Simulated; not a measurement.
PdS2 (layers cut from the bulk crystal), computed twice by G0W0.

The cell holds 6 atoms: 4 S and 2 Pd. Cell: a = 5.359 Å, b = 5.474 Å, c = 25.800 Å, α = 90.0°, β = 90.0°, γ = 90.0°. It derives from PdS2. Vacuum lies along c.

```xyz
6
Lattice="5.3590 0.0000 0.0000 0.0000 5.4736 0.0000 0.0000 0.0000 25.8000" Properties=species:S:1:pos:R:3
S     2.1225    4.8621   12.2513
S     0.5570    2.1253   12.2513
Pd    2.6795    2.7368   12.9000
Pd    0.0000    0.0000   12.9000
S     3.2364    0.6115   13.5487
S     4.8020    3.3483   13.5487
```

The structure was relaxed with PBEsol-D3(BJ). The runs that relaxed it are not among those shown. PAW set soft_2, made with PBE.

The first (start PBEsol, 2×2×1 mesh, 607 empty bands, screening to 50 eV; 4 threads of Arm Neoverse V1, shared host) gave, on its mesh: starting gap 1.36 eV, G0W0 gap 2.61 eV, mean of 1 + 4πα/V (set by the cell height) 2.60, 3.1 min.

The second gave: starting gap 1.36 eV, G0W0 gap 2.65 eV, mean of 1 + 4πα/V (set by the cell height) 2.62, 40 s.

Question: What was changed in the input? Choose among start, files, mesh, bands and cutoff, frequency model or another key.

Changed: empty bands from 607 to 254 and screening cutoff (eV) from 50.0 to 28. The starting gap stayed, which rules out the functional and points to the GW step. Other changes could give like numbers; this is the one that was made.

Limits: not at the basis limit; coarse mesh for a sheet; no spin polarisation; d states lean on the start; no spin-orbit coupling.

[Paths, hosts, dates, memory and timing lines, banners, echoed tables and standing remarks are left out of the program output.]

[Logs are printed without paths, hosts, clocks, repeated set-up lines and the standing remarks that a program may print on its own settings, such as how far it seeks lower states.]

[Runs of the session that timed out or met a known fault of the program may be left out.]

[Cells called generated may have been cut or substituted from an entry of the Crystallography Open Database or the Materials Project.]

[Hosts, paths, dates, database ids (printed as entryN), source tags and the programs' standing remarks are cut or masked in the printed files.]
